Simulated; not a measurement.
# AlN (F-43m): optical mode 1 T2, doublet against strain, fitted and tested on a withheld row

System: AlN (F-43m), 1 N and 1 Al in the cell. From the study “AlN (F-43m) under biaxial strain in the (111) plane”.

Method: DFT PBE, scalar-relativistic, plane waves, PAW; PAW set soft_1. Settings shared by all rows: cutoff 420 eV. These are harmonic frequencies at zero temperature: anharmonic shifts, linewidths and thermal expansion are left out. Only the zone centre was solved, so an instability at another wavevector cannot show here.

Without the LO-TO term; optical modes are counted from below at rest and tracked from member to member by their patterns, and modes that stay within 0.3 cm⁻¹ of each other stand once; labels, where given, are those at rest; the edges not held and the atoms are relaxed in each cell.

Results; the value marked ? is withheld:

```tsv
strain (%)	optical mode 1 T2, doublet (cm⁻¹)
-4	704.4
-3	688.4
-2	671.5
-1	653.8
0	635.4
1	?
2	596.8
3	576.8
4	556.5
```

Q: What optical mode 1 T2, doublet should the row at strain = 1 % hold? Fit a suitable law to the other rows.

**Law.** A mode that keeps its pattern shifts smoothly with strain, linearly at first; a cubic holds the slope and its change. In symbols, ω = c0 + c1 x + c2 x² + c3 x³, x in %, with optical mode 1 T2, doublet in cm⁻¹.

**Fit.** Least squares on 8 rows gives c0 = 635.388, c1 = -18.74, c2 = -0.3089 and c3 = 0.015748.

```tsv
strain (%)	computed	fit	computed − fit
-4	704.4	704.40	0.00
-3	688.4	688.40	0.00
-2	671.5	671.51	-0.01
-1	653.8	653.80	0.00
0	635.4	635.39	0.01
2	596.8	596.80	0.00
3	576.8	576.81	-0.01
4	556.5	556.49	0.01
```

At zero strain the mode shifts by -18.7 cm⁻¹, or -2.95 %, for each percent of strain.

**Prediction.** At strain = 1 % the law predicts 616.35 cm⁻¹. The computed value is 616.4 cm⁻¹, within one unit of its last digit of the prediction. The row lies between fitted rows, so this is an interpolation. The miss is of the size of the rounding of the printed values.

Wall times in the study that this comes from, which may hold more runs than are used here (PBE, AlN, 2 atoms, cutoff 420 eV), all on 4 threads of Arm Neoverse V2, shared host:

| run | k-mesh | runs | wall time |
| --- | --- | --- | --- |
| cell relaxation | 10×10×10 | 1 | 2.1 s |
| cell relaxation | 12×12×12 | 9 | 0.93 to 6.3 s each |
| DFPT phonons | 12×12×12 | 9 | 4.6 to 12 s each |

[Logs are printed without paths, hosts, clocks, repeated set-up lines and the standing remarks that a program may print on its own settings, such as how far it seeks lower states.]

[Hosts, paths, dates, database ids (printed as entryN), source tags and the programs' standing remarks are cut or masked in the printed files.]
